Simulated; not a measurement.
# The substitutional impurity F_N in GaN (F-43m) at charge 0

Wanted: the geometry of F_N at charge 0 in GaN (F-43m), and the states that it brings. We take a cell of 54 host atoms with 1 N taken out and 1 F put in.

Calculated with an electronic-structure code; plane-wave PAW DFT, r2SCAN; relaxation and single points of a defect supercell.

**1. The starting structure**

The cell holds 54 atoms: 27 Ga, 26 N and 1 F. Cell: a = 9.542 Å, b = 9.542 Å, c = 9.542 Å, α = 60.0°, β = 60.0°, γ = 60.0°. It derives from GaN (space group F-43m). Nearest the centre at fractional (0.417, 0.417, 0.417): F28 at 0.00 Å, Ga29 at 1.95 Å, Ga45 at 1.95 Å, Ga33 at 1.95 Å, Ga27 at 1.95 Å, N46 at 3.18 Å, N34 at 3.18 Å, N16 at 3.18 Å.

Structure file:

```xyz
54
Lattice="0.0000 6.7473 6.7473 6.7473 0.0000 6.7473 6.7473 6.7473 0.0000" Properties=species:S:1:pos:R:3 pbc="T T T"
Ga    0.0000    0.0000    0.0000
N     1.1245    1.1245    1.1245
Ga    2.2491    2.2491    0.0000
N     3.3736    3.3736    1.1245
Ga    4.4982    4.4982    0.0000
N     5.6227    5.6227    1.1245
Ga    2.2491    0.0000    2.2491
N     3.3736    1.1245    3.3736
Ga    4.4982    2.2491    2.2491
N     5.6227    3.3736    3.3736
Ga    6.7473    4.4982    2.2491
N     7.8718    5.6227    3.3736
Ga    4.4982    0.0000    4.4982
N     5.6227    1.1245    5.6227
Ga    6.7473    2.2491    4.4982
N     7.8718    3.3736    5.6227
Ga    8.9964    4.4982    4.4982
N    10.1209    5.6227    5.6227
Ga    0.0000    2.2491    2.2491
N     1.1245    3.3736    3.3736
Ga    2.2491    4.4982    2.2491
N     3.3736    5.6227    3.3736
Ga    4.4982    6.7473    2.2491
N     5.6227    7.8718    3.3736
Ga    2.2491    2.2491    4.4982
N     3.3736    3.3736    5.6227
Ga    4.4982    4.4982    4.4982
F     5.6227    5.6227    5.6227
Ga    6.7473    6.7473    4.4982
N     7.8718    7.8718    5.6227
Ga    4.4982    2.2491    6.7473
N     5.6227    3.3736    7.8718
Ga    6.7473    4.4982    6.7473
N     7.8718    5.6227    7.8718
Ga    8.9964    6.7473    6.7473
N    10.1209    7.8718    7.8718
Ga    0.0000    4.4982    4.4982
N     1.1245    5.6227    5.6227
Ga    2.2491    6.7473    4.4982
N     3.3736    7.8718    5.6227
Ga    4.4982    8.9964    4.4982
N     5.6227   10.1209    5.6227
Ga    2.2491    4.4982    6.7473
N     3.3736    5.6227    7.8718
Ga    4.4982    6.7473    6.7473
N     5.6227    7.8718    7.8718
Ga    6.7473    8.9964    6.7473
N     7.8718   10.1209    7.8718
Ga    4.4982    4.4982    8.9964
N     5.6227    5.6227   10.1209
Ga    6.7473    6.7473    8.9964
N     7.8718    7.8718   10.1209
Ga    8.9964    8.9964    8.9964
N    10.1209   10.1209   10.1209
```

Screening for the image-charge correction: ε∞ = 6.00, ε0 = 10.56, computed on the host (DFPT, PBEsol, on the r2SCAN cell), and a cell off the functional's own equilibrium shifts the ionic part.

The cell's shortest repeat is 9.5 Å.

**2. Relaxation, r2SCAN**

Each atom starts 0.05 Å or so off its site in a random direction: a symmetric start keeps its symmetry, and would miss off-centre moves and Jahn–Teller distortions. Forces are taken on a 2×2×2 shifted mesh.

Contents of q0.relax/input.yaml:

```yaml
crystal:
  lattice:
    - [0.0, 2.24909694, 2.24909694]
    - [2.24909694, 0.0, 2.24909694]
    - [2.24909694, 2.24909694, 0.0]
  atoms:
    - { symbol: Ga, position: [0.0, 0.0, 0.0] }
    - { symbol: "N", position: [0.25, 0.25, 0.25] }
  supercell: [3, 3, 3]
  defects: [{ substitution: { at: 27, symbol: F } }]
basis:
  ecutwfc: 500
  xc_grid: 2
hamiltonian:
  xc: r2scan
  pseudopotentials: { kind: paw, paw: { folder: soft_1 } }
kpoints:
  mp_grid: { grid: [2, 2, 2], shift: [0.5, 0.5, 0.5] }
scf:
  occupations: { method: fixed }
  max_iter: 60
output:
  forces: true
  charged_corrections: { epsilon: 6.0, static_epsilon: 10.56 }
relax:
  f_tol: 0.02
  max_steps: 80
  random_displacement: { amplitude: 0.05, seed: 7477 }
checkpoint:
  write: "../q0.relax.run"
  compress: false
  write_wavefunctions: true
  write_every: 100000
```

The run is started by

```console
$ dft run input.yaml --threads 4 --pin off --max-ram 15073MiB --backend cpu --events-out ev --progress --plain --runs-dir out
```

Numbers of over 12 decimals in the logs are rounded to 6 here.

The program printed:

```text
[... repeated set-up lines and file paths are left out, and long positions are rounded to six places ...]
Engine: dft, x86_64-unknown-linux-gnu
Pseudopotentials: kind: paw
Pseudopotential: Ga, paw, valence charge 13, recommended cutoff 500 eV (meta_gga), soft_1/Ga.paw
Pseudopotential: N, paw, valence charge 5, recommended cutoff 500 eV (meta_gga), soft_1/N.paw
Pseudopotential: F, paw, valence charge 7, recommended cutoff 500 eV (meta_gga), soft_1/F.paw
Functional definition: r2SCAN
  parameter k0 = 0.174
  parameter k1 = 0.065
  parameter a1 = 4.9479
  exchange = r2scan_x(k0 = k0, k1 = k1, a1 = a1)
  correlation = r2scan_c
Crystal: 54 atoms, lattice volume = 614.353 Å³
Basis set: ecut = 500 eV, 15593 PW (Γ), exchange–correlation on 144×144×144 points (8 copies of the dense FFT grid, shifted against one another)
Bands: 298, of which v1, the nominal top of the filled ones, is band 244 counted from 1 (243 counted from 0)
Symmetry: 1 space group operations
k-points: 4 of 8 (time reversal used)
Non-local potential: Ga, projectors of the file, l = 0: 2, l = 1: 2, l = 2: 3, l = 3: 1
Non-local potential: N, projectors of the file, l = 0: 2, l = 1: 2, l = 2: 1
Non-local potential: F, projectors of the file, l = 0: 2, l = 1: 2, l = 2: 1
PAW form: soft (Blöchl's): semilocal exchange-correlation on the pseudo side does not see the compensation charge
PAW frozen core: Ga, regenerated for the run's functional (the file was generated under x = pbe(κ = 0.804, μ = 0.219515), c = pbe(β = 0.066725))
PAW frozen core: N, regenerated for the run's functional (the file was generated under x = pbe(κ = 0.804, μ = 0.219515), c = pbe(β = 0.066725))
PAW frozen core: F, regenerated for the run's functional (the file was generated under x = pbe(κ = 0.804, μ = 0.219515), c = pbe(β = 0.066725))
PAW one-centre angular grid: Ga, 590 points (default); XC on 160 Gauss nodes
PAW one-centre angular grid: N, 302 points (default); XC on 160 Gauss nodes
PAW one-centre angular grid: F, 302 points (default); XC on 160 Gauss nodes
Initial density: superposition of atomic densities (chi_scale 0.1, normalization cell, long waves kept (reshape's long-wave potential 0.48 eV rms))
Initial wavefunctions: pseudopotential atomic-orbital guess
Functional: x = r2scan, c = r2scan; τ floored in thin density (d = 2e-4 eV/Å³)
SCF iter   1: F=—  HF=-113213.104465 eV  |F-HF|=—  |Δ(HF+E_count)|=         —  Δρ=1.54e-1  dr2=1.68e2  dr2_τ=9.80e0  ethr=3.10e-3  ⟨swp⟩=4.2  Hψ=3162  notcnv=0  defer=198
preconditioner: auto → Resta (q_TF=auto, 2.626 Å⁻¹)  ε∞=4.4  [insulator: Δε(μ)=0.588 eV  Ē_g=17.938 eV  n_scr=168 (ndim 8)  ℏωp=33.1 eV  f_vac=0.000  ε∞_Penn≈4.4]
SCF iter   2: F=—  HF=-113181.696725 eV  |F-HF|=—  |Δ(HF+E_count)|=    3.14e1  Δρ=7.14e-2  dr2=1.62e1  dr2_τ=2.86e0  ethr=3.10e-3  ⟨swp⟩=4.0  Hψ=3004  notcnv=0  defer=206
SCF iter   3: F=—  HF=-113180.415110 eV  |F-HF|=—  |Δ(HF+E_count)|=    1.28e0  Δρ=3.03e-2  dr2=3.86e0  dr2_τ=1.59e-1  ethr=3.10e-3  ⟨swp⟩=2.5  Hψ=2306  notcnv=0  defer=196
SCF iter   4: F=—  HF=-113180.222101 eV  |F-HF|=—  |Δ(HF+E_count)|=   1.93e-1  Δρ=6.31e-3  dr2=3.04e-1  dr2_τ=2.91e-2  ethr=7.91e-4  ⟨swp⟩=3.8  Hψ=2309  notcnv=0  defer=208
SCF iter   5: F=—  HF=-113180.237029 eV  |F-HF|=—  |Δ(HF+E_count)|=   1.49e-2  Δρ=2.82e-3  dr2=2.80e-2  dr2_τ=1.30e-3  ethr=6.23e-5  ⟨swp⟩=4.8  Hψ=1995  notcnv=0  defer=208
SCF iter   6: F=—  HF=-113180.254012 eV  |F-HF|=—  |Δ(HF+E_count)|=   1.70e-2  Δρ=1.03e-3  dr2=4.41e-3  dr2_τ=3.96e-4  ethr=5.74e-6  ⟨swp⟩=3.0  Hψ=2323  notcnv=0  defer=208
SCF iter   7: F=—  HF=-113180.250236 eV  |F-HF|=—  |Δ(HF+E_count)|=   3.78e-3  Δρ=3.40e-4  dr2=4.97e-4  dr2_τ=4.25e-5  ethr=9.03e-7  ⟨swp⟩=2.0  Hψ=2127  notcnv=0  defer=208
SCF iter   8: F=—  HF=-113180.250303 eV  |F-HF|=—  |Δ(HF+E_count)|=   6.69e-5  Δρ=9.11e-5  dr2=3.08e-5  dr2_τ=3.35e-6  ethr=1.02e-7  ⟨swp⟩=2.5  Hψ=1987  notcnv=0  defer=208
SCF iter   9: F=-113180.250339 eV  HF=-113180.250345 eV  |F-HF|=6.03e-6  |Δ(HF+E_count)|=   4.18e-5  Δρ=3.92e-5  dr2=8.45e-6  dr2_τ=1.27e-6  ethr=2.05e-9  ⟨swp⟩=4.2  Hψ=4051  notcnv=0
SCF 1 converged in 9 iterations: F = -113180.250339 eV  dr2 = 8.45e-6
  greatest PAW one-centre occupation: 0.995 electrons in one spin orbital (limit 2), on the Ga atom at site 44 (counted from 0), in its partial waves of l = 2
relax step   1: F+E_penalty+E_count = -113180.25033862 eV  Δ(F+E_penalty+E_count) = +0.000e0 eV  max|allowed force component| = 2.557e0 eV/Å  Δτ_max = 0.0000 Å  (9 SCF iters, dr2 threshold 1.00e-5 eV, accepted)
[... the SCF cycles and remarks between the steps are left out from here to the last step ...]
relax step   2: F+E_penalty+E_count = -113182.02069698 eV  Δ(F+E_penalty+E_count) = -1.770e0 eV  max|allowed force component| = 1.105e0 eV/Å  Δτ_max = 0.1048 Å  (6 SCF iters, dr2 threshold 1.00e-4 eV, accepted)
relax step   3: F+E_penalty+E_count = -113182.64495872 eV  Δ(F+E_penalty+E_count) = -6.243e-1 eV  max|allowed force component| = 8.972e-1 eV/Å  Δτ_max = 0.2000 Å  (6 SCF iters, dr2 threshold 7.63e-5 eV, accepted)
relax step   4: F+E_penalty+E_count = -113182.86811370 eV  Δ(F+E_penalty+E_count) = -2.232e-1 eV  max|allowed force component| = 9.139e-1 eV/Å  Δτ_max = 0.1820 Å  (6 SCF iters, dr2 threshold 1.00e-4 eV, accepted)
relax step   5: F+E_penalty+E_count = -113183.04529090 eV  Δ(F+E_penalty+E_count) = -1.772e-1 eV  max|allowed force component| = 5.315e-1 eV/Å  Δτ_max = 0.1953 Å  (6 SCF iters, dr2 threshold 1.00e-4 eV, accepted)
relax step   6: F+E_penalty+E_count = -113183.27096783 eV  Δ(F+E_penalty+E_count) = -2.257e-1 eV  max|allowed force component| = 4.045e-1 eV/Å  Δτ_max = 0.2000 Å  (6 SCF iters, dr2 threshold 9.55e-5 eV, accepted)
relax step   7: F+E_penalty+E_count = -113183.34865258 eV  Δ(F+E_penalty+E_count) = -7.768e-2 eV  max|allowed force component| = 4.365e-1 eV/Å  Δτ_max = 0.1952 Å  (6 SCF iters, dr2 threshold 5.53e-5 eV, accepted)
relax step   8: F+E_penalty+E_count = -113183.41005424 eV  Δ(F+E_penalty+E_count) = -6.140e-2 eV  max|allowed force component| = 3.901e-1 eV/Å  Δτ_max = 0.1010 Å  (5 SCF iters, dr2 threshold 1.00e-4 eV, accepted)
relax step   9: F+E_penalty+E_count = -113183.48407004 eV  Δ(F+E_penalty+E_count) = -7.402e-2 eV  max|allowed force component| = 2.426e-1 eV/Å  Δτ_max = 0.2000 Å  (6 SCF iters, dr2 threshold 1.00e-4 eV, accepted)
relax step  10: F+E_penalty+E_count = -113183.50790217 eV  Δ(F+E_penalty+E_count) = -2.383e-2 eV  max|allowed force component| = 1.525e-1 eV/Å  Δτ_max = 0.1816 Å  (6 SCF iters, dr2 threshold 2.28e-5 eV, accepted)
relax step  11: F+E_penalty+E_count = -113183.51188037 eV  Δ(F+E_penalty+E_count) = -3.978e-3 eV  max|allowed force component| = 8.476e-2 eV/Å  Δτ_max = 0.0374 Å  (5 SCF iters, dr2 threshold 9.00e-6 eV, accepted)
relax step  12: F+E_penalty+E_count = -113183.51412493 eV  Δ(F+E_penalty+E_count) = -2.245e-3 eV  max|allowed force component| = 1.041e-2 eV/Å  Δτ_max = 0.0155 Å  (5 SCF iters, dr2 threshold 2.22e-6 eV, accepted)
iter 1 solved again at ethr=2.41e-10 eV; its pass at ethr=3.10e-3 eV (dr2=1.18e-6 eV) is discarded
SCF iter   1: F=—  HF=-113183.514125 eV  |F-HF|=—  |Δ(HF+E_count)|=         —  Δρ=1.43e-5  dr2=1.18e-6  dr2_τ=5.93e-8  ethr=2.41e-10  ⟨swp⟩=1.0  Hψ=3028  notcnv=0  defer=194
SCF iter   2: F=—  HF=-113183.514125 eV  |F-HF|=—  |Δ(HF+E_count)|=   1.17e-8  Δρ=8.52e-6  dr2=4.64e-7  dr2_τ=1.21e-8  ethr=2.41e-10  ⟨swp⟩=2.0  Hψ=1974  notcnv=0  defer=194
SCF iter   3: F=-113183.514125 eV  HF=-113183.514125 eV  |F-HF|=7.33e-8  |Δ(HF+E_count)|=   1.04e-7  Δρ=3.49e-6  dr2=6.60e-8  dr2_τ=4.13e-9  ethr=2.05e-11  ⟨swp⟩=2.0  Hψ=4083  notcnv=0
SCF 13 converged in 3 iterations: F = -113183.514125 eV  dr2 = 6.60e-8
relax step  13: F+E_penalty+E_count = -113183.51412517 eV  Δ(F+E_penalty+E_count) = -2.339e-7 eV  max|allowed force component| = 9.955e-3 eV/Å  Δτ_max = 0.0000 Å  (3 SCF iters, accepted)
NSCF: frozen V_eff on 4 k-points
the band table was solved once a step of the walk had ended and its energy, with any forces and stress, was formed, with the checks that follow a solve (4772 applications of the Hamiltonian). They found nothing against the state; [...]
iter 1 solved again at ethr=1.35e-11 eV; its pass at ethr=3.10e-3 eV (dr2=6.60e-8 eV) is discarded
SCF iter   1: F=—  HF=-113183.514125 eV  |F-HF|=—  |Δ(HF+E_count)|=         —  Δρ=3.49e-6  dr2=6.60e-8  dr2_τ=4.13e-9  ethr=1.35e-11  ⟨swp⟩=1.0  Hψ=3312  notcnv=0
SCF iter   2: F=-113183.514125 eV  HF=-113183.514125 eV  |F-HF|=2.40e-9  |Δ(HF+E_count)|=   2.17e-8  Δρ=1.63e-6  dr2=1.89e-8  dr2_τ=8.89e-10  ethr=1.35e-11  ⟨swp⟩=4.0  Hψ=3509  notcnv=0
SCF 14 converged in 2 iterations: F = -113183.514125 eV  dr2 = 1.89e-8
NSCF: frozen V_eff on 4 k-points
the band table was solved once a step of the walk had ended and its energy, with any forces and stress, was formed, with the checks that follow a solve (3542 applications of the Hamiltonian). They found nothing against the state; [...]
SCF converged after 2 iterations
Free energy (F): -113183.514125 eV
Harris-Foulkes:  -113183.514125 eV  (|F-HF|=2.40e-9)
Internal energy: -113183.514125 eV  (E = F + TS)
E sigma→0 (E₀):  -113183.514125 eV
Fermi energy:    10.722838 eV
--- Per-component energies (eV) ---
  E_band       = -442.772598
  E_kinetic    = 6570.318171
  E_local      = -38524.549985  (includes V_loc(G=0)·N_el)
  E_nonlocal   = -1383.534643
  E_hartree    = 24373.917350
  E_xc         = -3147.836391
  E_vxc        = -3812.311205  (∫ρ·V_xc dr)
  E_paw        = -57889.367587  (= ΣΔE_a)
  E_vpaw       = -12250.023510  (= ΣTr[D̂ρ^β])
  E_aug_tail   = 0.000827  (compensation charges beyond the density's cutoff)
  E_vtau       = 209.492794  (kinetic-family band-sum trace: ∫τ·v_τ [+ j·A + Jᵃ·Aᵃ] dr)
  E_ewald      = -43164.029028
  E_core_change = -18.432841  (= ΣΔE_core)
  E_smearing   = -0.000000  (= −TS)
  E_closure    = 0.000000  (closes the sum)
  Σ components = -113183.514125   (vs F -113183.514125, Δ=0.00e0)
--- Forces (eV/Å), atoms counted from 1 ---
  atom   1  Ga     0.00039303    -0.00191756    -0.00231659
  atom   2  N     -0.00063725    -0.00135707     0.00200647
  [... 9 atoms left out ...]
  atom  12  N      0.00380433     0.00256066    -0.00339940
  [... 3 atoms left out ...]
  atom  16  N      0.00293123    -0.00112511    -0.00538074
  [... 10 atoms left out ...]
  atom  27  Ga     0.00275436     0.00531498     0.00617230
  atom  28  F     -0.01002987     0.00289773     0.00423694
  atom  29  Ga    -0.00384918    -0.00312882     0.00212974
  atom  30  N      0.00173383     0.00550409    -0.00299214
  [... 2 atoms left out ...]
  atom  33  Ga    -0.00734405    -0.00213715     0.00092404
  atom  34  N      0.00003475     0.00639476     0.00187049
  [... 10 atoms left out ...]
  atom  45  Ga     0.00354424    -0.00436037    -0.00404494
  atom  46  N     -0.00164401    -0.00754602    -0.00810844
  [... 8 atoms left out ...]
  max |Σ_I F_I| component: 5.03e-3 eV/Å
--- Band table (eV) ---
  k-point 0: bands = ["-16.4506", "-7.2908", "-6.8645", "-6.7209", [... 290 left out ...] "18.8644", "19.0352", "19.3417", "19.5907"]
  k-point 1: bands = ["-16.4506", "-7.1249", "-6.9572", "-6.8459", [... 290 left out ...] "18.7406", "19.0030", "19.1528", "19.2639"]
  [... further k-points left out ...]
--- Relaxed structure (13 steps of the walk, 13 accepted, 0 SCFs on fresh bases) ---
  F+E_penalty+E_count = -113183.51412517 eV   max|allowed force component| = 9.955e-3 eV/Å
  atoms:
    - { symbol: Ga, position: [-0.002263, 0.001066, 0.002110] }
    - { symbol: N, position: [0.084047, 0.082784, 0.083884] }
    [... 9 atoms left out ...]
    - { symbol: N, position: [0.076335, 0.421925, 0.751921] }
    [... 3 atoms left out ...]
    - { symbol: N, position: [0.076375, 0.750905, 0.422924] }
    [... 10 atoms left out ...]
    - { symbol: Ga, position: [0.321193, 0.318099, 0.319168] }
    - { symbol: F, position: [0.487773, 0.344563, 0.345766] }
    - { symbol: Ga, position: [0.326539, 0.365185, 0.647602] }
    - { symbol: N, position: [0.415584, 0.421978, 0.751959] }
    [... 2 atoms left out ...]
    - { symbol: Ga, position: [0.326549, 0.646459, 0.366310] }
    - { symbol: N, position: [0.415560, 0.750954, 0.422970] }
    [... 10 atoms left out ...]
    - { symbol: Ga, position: [0.707430, 0.318047, 0.319102] }
    - { symbol: N, position: [0.748717, 0.417614, 0.418655] }
    [... 8 atoms left out ...]
```

The job ended after 9.7 min (4 threads of Intel Xeon Platinum 8375C at 2.90GHz (Ice Lake), shared host; peak memory 5.3 GiB; 35 min of CPU time).

The steps of the relaxation:

```csv
step,energy less that of the first step (eV),largest force component (eV/Å)
1,0.0000,2.5567
2,-1.7704,1.1051
3,-2.3946,0.8972
4,-2.6178,0.9139
5,-2.7950,0.5315
6,-3.0206,0.4045
7,-3.0983,0.4365
8,-3.1597,0.3901
9,-3.2337,0.2426
10,-3.2576,0.1525
11,-3.2615,0.0848
12,-3.2638,0.0104
13,-3.2638,0.0100
```

The atoms that moved most (Å, from the sites as typed, ahead of the random displacement, the mean shift of all atoms taken out):

```csv
atom,dx,dy,dz,length
F28,-0.966,0.001,0.000,0.966
Ga45,-0.200,0.178,0.178,0.322
Ga27,-0.199,-0.178,-0.178,0.321
Ga33,0.085,0.176,-0.176,0.263
Ga29,0.086,-0.175,0.176,0.262
N24,0.065,-0.077,0.077,0.127
N32,0.064,0.077,-0.077,0.127
N36,0.079,0.015,0.015,0.082
```

The largest force component ends at 0.0100 eV/Å, within the tolerance of 0.02 eV/Å. The energy fell by 3.26 eV, counted from the randomly displaced start.

Neighbours of F28 at the end:

```csv
atom,distance (Å)
Ga45,1.877
Ga27,1.877
Ga29,2.556
Ga33,2.556
N22,2.659
N40,2.659
N26,2.660
N44,2.660
```

(Continued in part 2 of 2.)

[Logs are printed without paths, hosts, clocks, repeated set-up lines and the standing remarks that a program may print on its own settings, such as how far it seeks lower states.]

[Hosts, paths, dates, database ids (printed as entryN), source tags and the programs' standing remarks are cut or masked in the printed files.]

[A defect's name tells the site on which it was built; relaxed atoms can leave that site.]

[For some hosts the program warned that the k-mesh of the response run may be too coarse for force constants and the static dielectric constant; such warnings are not shown here.]
